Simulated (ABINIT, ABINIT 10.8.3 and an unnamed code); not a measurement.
# Do two plane-wave codes agree on CsCdCl3 (Pm-3m)?

Wanted: a cross-check of GW on CsCdCl3 (Pm-3m) between programs and kinds of potentials.

Main program and level: ABINIT 10.8.3 and the unnamed code; LDA and many-body steps on it, plane waves.

The database entry behind the starting cell is an old determination (1928), so it need not match the best structure at ambient conditions.

### Step 1. The structure

The structure is cubic, space group Pm-3m (No. 221). Conventional cell: a = 5.200 Å, b = 5.200 Å, c = 5.200 Å, α = 90.00°, β = 90.00°, γ = 90.00°. Cs has 12 Cl at 3.68 Å nearest. Cd has 6 Cl at 2.60 Å nearest. Nearest to Cl lie 2 Cd at 2.60 Å and 4 Cs at 3.68 Å. Farther neighbours and most contacts between anions are not listed.

Structure file:

```cif
data_structure
_symmetry_space_group_name_H-M 'P 1'
_symmetry_Int_Tables_number 1
_cell_length_a 5.2000
_cell_length_b 5.2000
_cell_length_c 5.2000
_cell_angle_alpha 90.000
_cell_angle_beta 90.000
_cell_angle_gamma 90.000
_cell_volume 140.61
loop_
_atom_site_label
_atom_site_type_symbol
_atom_site_fract_x
_atom_site_fract_y
_atom_site_fract_z
_atom_site_occupancy
Cs1 Cs 0.00000 0.00000 0.00000 1
Cd2 Cd 0.50000 0.50000 0.50000 1
Cl3 Cl 0.00000 0.50000 0.50000 1
Cl4 Cl 0.50000 0.00000 0.50000 1
Cl5 Cl 0.50000 0.50000 0.00000 1
```

The cell and positions come from the Crystallography Open Database and are kept as given unless a step says otherwise. Spin-orbit coupling is left out unless a step names it.

### Step 2. Empty states on the mesh, 2×2×2 mesh, 488 bands

This step: ABINIT 10.8.3; DFT, LDA, plane waves, norm-conserving pseudopotentials.

The sums over transitions need many empty states on a uniform mesh; this step solves for them.

run.abi

```
acell 3*1.0 Angstrom
rprim 
  5.200000000000 0.000000000000 0.000000000000
  0.000000000000 5.200000000000 0.000000000000
  0.000000000000 0.000000000000 5.200000000000
ntypat 3
znucl 55 48 17
natom 5
typat 1 2 3 3 3
xred 
  0.000000000000 0.000000000000 0.000000000000
  0.500000000000 0.500000000000 0.500000000000
  0.000000000000 0.500000000000 0.500000000000
  0.500000000000 0.000000000000 0.500000000000
  0.500000000000 0.500000000000 0.000000000000
pp_dirpath "pseudos"
pseudos "Cs.upf, Cd.upf, Cl.upf"
ecut 47
ngkpt 2 2 2
nshiftk 1
shiftk 0 0 0
kptopt 1
chksymbreak 0
iscf -2
irdden 1
istwfk *1
nband 488
nbdbuf 44
tolwfr 1e-09
nstep 60
prtvol 0
indata_prefix "in"
outdata_prefix "out"
tmpdata_prefix "tmp"
```

Run with:

```bash
OMP_NUM_THREADS=1 mpirun -n 4 abinit run.abi > log
```

Numbers of over 12 decimals in the logs are rounded to 6 here.

Output:

```text
.Version 10.8.3 of ABINIT. v10.8.2 released Aug 2026.

 Symmetries : space group Pm -3 m (#221); Bravais cP (primitive cubic)
[... echo of the input left out ...]
== DATASET  1 ==================================================================
-   mpi_nproc: 4, omp_nthreads: 1 (-1 if OMP is not activated)

--- !DatasetInfo
iteration_state: {dtset: 1, }
dimensions: {natom: 5, nkpt: 4, mband: 488, nsppol: 1, nspinor: 1, nspden: 1, mpw: 14604, }
cutoff_energies: {ecut:  47.0, pawecutdg:  -1.0, }
[...]
4.37569    4.37570    4.37649    4.37649    4.37650    4.39096    4.41501    4.41503
   4.41507    4.41759    4.41774    4.43693    4.43701    4.43728    4.44519    4.52520
 prteigrs : prtvol=0 or 1, do not print more k-points.

== END DATASET(S) ==============================================================
================================================================================

 -outvars: echo values of variables after computation  --------
            nband         488
             nkpt           4
          spgroup         221
 [... the other variables as echoed above ...]

 Calculation completed.
```

Wall time 14 min (4 MPI ranks of Intel Xeon Platinum 8375C at 2.90GHz (Ice Lake), shared host); peak memory 0.95 GiB; 58 min of CPU time.

This step gave:

| Property | Result |
| --- | --- |
| gap | 1.511 eV |
| k of the valence top | 0.5, 0.5, 0.5 |
| k of the conduction bottom | 0, 0, 0 |
| least direct gap | 2.094 eV |
| k points computed | 4 |
| lowest point of the top converged band, above the valence top | 111.0061 eV |

On this mesh the gap is 1.511 eV.

The density comes from a self-consistent run that is not shown.

### Step 3. Screening, 2×2×2 mesh, 196 bands, screening to 141.5 eV

The RPA dielectric matrix is built and inverted for each q.

This step: RPA screening on LDA, plane waves, norm-conserving pseudopotentials.

Edit run.abi of step 2 so:

```diff
@@ -23,10 +23,11 @@
 chksymbreak 0
-iscf -2
-irdden 1
 istwfk *1
-nband 488
-nbdbuf 44
-tolwfr 1e-09
-nstep 60
-prtvol 0
+occopt 1
+irdwfk 1
+optdriver 3
+nband 196
+ecuteps 5.2
+inclvkb 2
+awtr 1
+symchi 1
 indata_prefix "in"
```

Output:

```text
.Version 10.8.3 of ABINIT. v10.8.2 released Aug 2026.

 Symmetries : space group Pm -3 m (#221); Bravais cP (primitive cubic)
[... echo of the input left out ...]
== DATASET  1 ==================================================================
-   mpi_nproc: 4, omp_nthreads: 1 (-1 if OMP is not activated)

--- !DatasetInfo
iteration_state: {dtset: 1, }
dimensions: {natom: 5, nkpt: 4, mband: 196, nsppol: 1, nspinor: 1, nspden: 1, mpw: 14604, }
cutoff_energies: {ecut:  47.0, pawecutdg:  -1.0, }
electrons: {nelect:   5.00000000E+01, charge:   0.00000000E+00, occopt:   1.00000000E+00, tsmear:   1.00000000E-02, }

 SCREENING: Calculation of the susceptibility and dielectric matrices

 Based on a program developped by R.W. Godby, V. Olevano, G. Onida, and L. Reining.
 Incorporated in ABINIT by V. Olevano, G.-M. Rignanese, and M. Torrent.
.Using double precision arithmetic ; gwpc =  8

[... cell and pseudopotentials left out ...]
--------------------------------------------------------------------------------

 ==== K-mesh for the wavefunctions ====
 Number of points in the irreducible wedge :     4
[... list of points left out ...]
 Together with 48 symmetry operations and time-reversal symmetry
 yields     8 points in the full Brillouin Zone.

 ==== Q-mesh for the screening function ====
 Number of points in the irreducible wedge :     4
[... list of points left out ...]
 Together with 48 symmetry operations and time-reversal symmetry
 yields     8 points in the full Brillouin Zone.

 setmesh: FFT mesh size selected  =    45x   45x   45
          total number of points  =        91125

 vcoul_init : cutoff-mode = AUXILIARY_FUNCTION
 q-points for optical limit:   1
     1)      0.000010    0.000020    0.000030

- screening: taking advantage of time-reversal symmetry
- Maximum band index for partially occupied states nbvw = 25
- Remaining bands to be divided among processors   nbcw = 171
- Number of bands treated by each node ~42

 Number of electrons calculated from density =   50.0000; Expected =   50.0000
 average of density, n =  0.052694
 r_s =    1.6547
 omega_plasma =   22.1430 [eV]

 calculating chi0 at frequencies [eV] :
  1    0.000000E+00    0.000000E+00
  2    0.000000E+00    2.214304E+01

--------------------------------------------------------------------------------
  q-point number  1        q = ( 0.000000, 0.000000, 0.000000) [r.l.u.]
--------------------------------------------------------------------------------
[... chi0 elements left out ...]
 For q-point:  0.000010 0.000020 0.000030
  dielectric constant =   4.5388
  dielectric constant without local fields =   5.0021

  Average fulfillment of the sum rule on Im[epsilon] for q-point    1 :     64.36  [%]
[... wings left out ...]
  q-point number  2        q = ( 0.500000, 0.000000, 0.000000) [r.l.u.]
--------------------------------------------------------------------------------
[... chi0 elements left out ...]
  Average fulfillment of the sum rule on Im[epsilon] for q-point    2 :     69.93  [%]

 [... 2 further q-points ...]
```

It took 100 s on 4 MPI ranks; peak memory 2.8 GiB; 6.6 min of CPU time.

This step gave:

```
ε∞ with local fields, on this mesh, along the program's q direction : 4.539
the same without local fields                                       : 5.002
plasma frequency                                                    : 22.14 eV
plane waves in the screening matrix                                 : 515
```

Local fields lower ε∞ by 9 %. On a Γ-centred mesh this coarse the value itself is usually too large, while a short band sum pulls it down.

### Step 4. ABINIT, norm-conserving, Godby-Needs plasmon pole

The self-energy is evaluated for the states that the input lists, and the levels follow from it, in one-shot runs by the linearised quasiparticle equation.

This step: G0W0 on LDA, plane waves, norm-conserving pseudopotentials.

Edit run.abi of step 3 so:

```diff
@@ -26,8 +26,17 @@
 irdwfk 1
-optdriver 3
+optdriver 4
 nband 196
+gwcalctyp 0
+ecutsigx 47
+symsigma 1
+nkptgw 2
+kptgw 
+  0.5000000000 0.5000000000 0.5000000000
+  0.0000000000 0.0000000000 0.0000000000
+bdgw 
+  24 28
+  23 27
 ecuteps 5.2
-inclvkb 2
-awtr 1
-symchi 1
+irdscr 1
+ppmodel 1
 indata_prefix "in"
```

Output:

```text
.Version 10.8.3 of ABINIT. v10.8.2 released Aug 2026.

 Symmetries : space group Pm -3 m (#221); Bravais cP (primitive cubic)
[... echo of the input left out ...]
== DATASET  1 ==================================================================
-   mpi_nproc: 4, omp_nthreads: 1 (-1 if OMP is not activated)

--- !DatasetInfo
iteration_state: {dtset: 1, }
dimensions: {natom: 5, nkpt: 4, mband: 196, nsppol: 1, nspinor: 1, nspden: 1, mpw: 14604, }
cutoff_energies: {ecut:  47.0, pawecutdg:  -1.0, }
electrons: {nelect:   5.00000000E+01, charge:   0.00000000E+00, occopt:   1.00000000E+00, tsmear:   1.00000000E-02, }

 SIGMA: Calculation of the GW corrections

 Based on a program developped by R.W. Godby, V. Olevano, G. Onida, and L. Reining.
 Incorporated in ABINIT by V. Olevano, G.-M. Rignanese, and M. Torrent.
.Using double precision arithmetic ; gwpc =  8

[... cell and pseudopotentials left out ...]
--------------------------------------------------------------------------------

 ==== K-mesh for the wavefunctions ====
 Number of points in the irreducible wedge :     4
[... list of points left out ...]
 Together with 48 symmetry operations and time-reversal symmetry
 yields     8 points in the full Brillouin Zone.

 ==== Q-mesh for screening function ====
 Number of points in the irreducible wedge :     4
[... list of points left out ...]
 Together with 48 symmetry operations and time-reversal symmetry
 yields     8 points in the full Brillouin Zone.

 vcoul_init : cutoff-mode = AUXILIARY_FUNCTION
 q-points for optical limit:   1
     1)      0.000010    0.000020    0.000030
 setmesh: FFT mesh size selected  =    64x   64x   64
          total number of points  =       262144

 Number of electrons calculated from density =   50.0000; Expected =   50.0000
 average of density, n =  0.052694
 r_s =    1.6547
 omega_plasma =   22.1430 [eV]

 === KS Band Gaps ===
  >>>> For spin  1
   Minimum direct gap =   2.0937 [eV], located at k-point      :   0.0000  0.0000  0.0000
   Fundamental gap    =   1.5109 [eV], Top of valence bands at :   0.5000  0.5000  0.5000
                                       Bottom of conduction at :   0.0000  0.0000  0.0000
 SIGMA fundamental parameters:
 PLASMON POLE MODEL  1
 number of plane-waves for SigmaX                14531
 number of plane-waves for SigmaC and W            515
 number of plane-waves for wavefunctions         14531
 number of bands                                   196
 number of independent spin polarizations            1
 number of spinorial components                      1
 number of k-points in IBZ                           4
 number of q-points in IBZ                           4
 number of symmetry operations                      48
 number of k-points in BZ                            8
 number of q-points in BZ                            8
 number of frequencies for dSigma/dE                 9
 frequency step for dSigma/dE [eV]                0.25
 number of omega for Sigma on real axis              0
 max omega for Sigma on real axis  [eV]           0.00
 zcut for avoiding poles [eV]                     0.10

 EPSILON^-1 parameters (SCR file):
 dimension of the eps^-1 matrix on file            515
 dimension of the eps^-1 matrix used               515
 number of plane-waves for wavefunctions         14531
 number of bands                                   196
 number of q-points in IBZ                           4
 number of frequencies                               2
 number of real frequencies                          1
 number of imag frequencies                          1

 matrix elements of self-energy operator (all in [eV])

 Perturbative Calculation

--- !SelfEnergy_ee
iteration_state: {dtset: 1, }
kpoint     : [   0.500,    0.500,    0.500, ]
spin       : 1
KS_gap     :    5.653
QP_gap     :    7.608
Delta_QP_KS:    1.955
data: !SigmaeeData |
     Band     E0 <VxcDFT>   SigX SigC(E0)      Z dSigC/dE  Sig(E)    E-E0       E
       24   1.681 -17.254 -21.080   2.799   0.792  -0.263 -18.068  -0.814   0.867
       25   1.681 -17.254 -21.080   2.799   0.792  -0.263 -18.068  -0.814   0.867
       26   7.334  -9.931  -5.011  -3.553   0.834  -0.199  -8.790   1.141   8.475
       27   7.334  -9.931  -5.011  -3.553   0.834  -0.199  -8.790   1.141   8.475
       28   7.334  -9.931  -5.011  -3.553   0.834  -0.199  -8.790   1.141   8.475

--- !SelfEnergy_ee
iteration_state: {dtset: 1, }
kpoint     : [   0.000,    0.000,    0.000, ]
spin       : 1
KS_gap     :    2.094
QP_gap     :    4.557
Delta_QP_KS:    2.463
data: !SigmaeeData |
     Band     E0 <VxcDFT>   SigX SigC(E0)      Z dSigC/dE  Sig(E)    E-E0       E
       23   1.098 -14.307 -18.491   2.796   0.786  -0.272 -15.397  -1.091   0.007
       24   1.098 -14.307 -18.491   2.796   0.786  -0.272 -15.397  -1.091   0.007
       25   1.098 -14.307 -18.491   2.796   0.786  -0.272 -15.397  -1.091   0.007
       26   3.192 -13.086  -8.162  -3.257   0.823  -0.215 -11.714   1.372   4.564
       27   7.246  -7.982  -3.357  -3.493   0.847  -0.180  -7.023   0.959   8.205

== END DATASET(S) ==============================================================
================================================================================

 -outvars: echo values of variables after computation  --------
           etotal      0.0000000000E+00
            nband         196
             nkpt           4
          spgroup         221
 [... the other variables as echoed above ...]

 Calculation completed.
```

Elapsed: 30 s, on 4 MPI ranks; peak memory 2.3 GiB.

This step gave:

```
G0W0 gap on the points computed              : 3.697 eV
starting gap on the mesh                     : 1.511 eV
k of the valence top                         : 0.5, 0.5, 0.5
k of the conduction bottom                   : 0, 0, 0
Z at the valence top                         : 0.792
Z at the conduction bottom                   : 0.823
least direct G0W0 gap on the computed points : 4.557 eV
```

The gap on the mesh goes from 1.51 eV to 3.70 eV, a correction of +2.19 eV.

[end of part 1 of 2]

[Paths, hosts, dates, memory and timing lines, banners, echoed tables and standing remarks are left out of the program output.]

[Logs are printed without paths, hosts, clocks, repeated set-up lines and the standing remarks that a program may print on its own settings, such as how far it seeks lower states.]

[Runs of the session that timed out or met a known fault of the program may be left out.]

[Hosts, paths, dates, database ids (printed as entryN), source tags and the programs' standing remarks are cut or masked in the printed files.]

[G0W0 gaps are taken among the corrected bands and points alone; a level outside them can change the order at an edge.]

[Where the unnamed code stands beside ABINIT at settings called matched, ABINIT's density can come from a denser mesh and the files from another edition; pairs whose starting gaps differed by over 0.03 eV were left out, so agreement reads better than it is.]
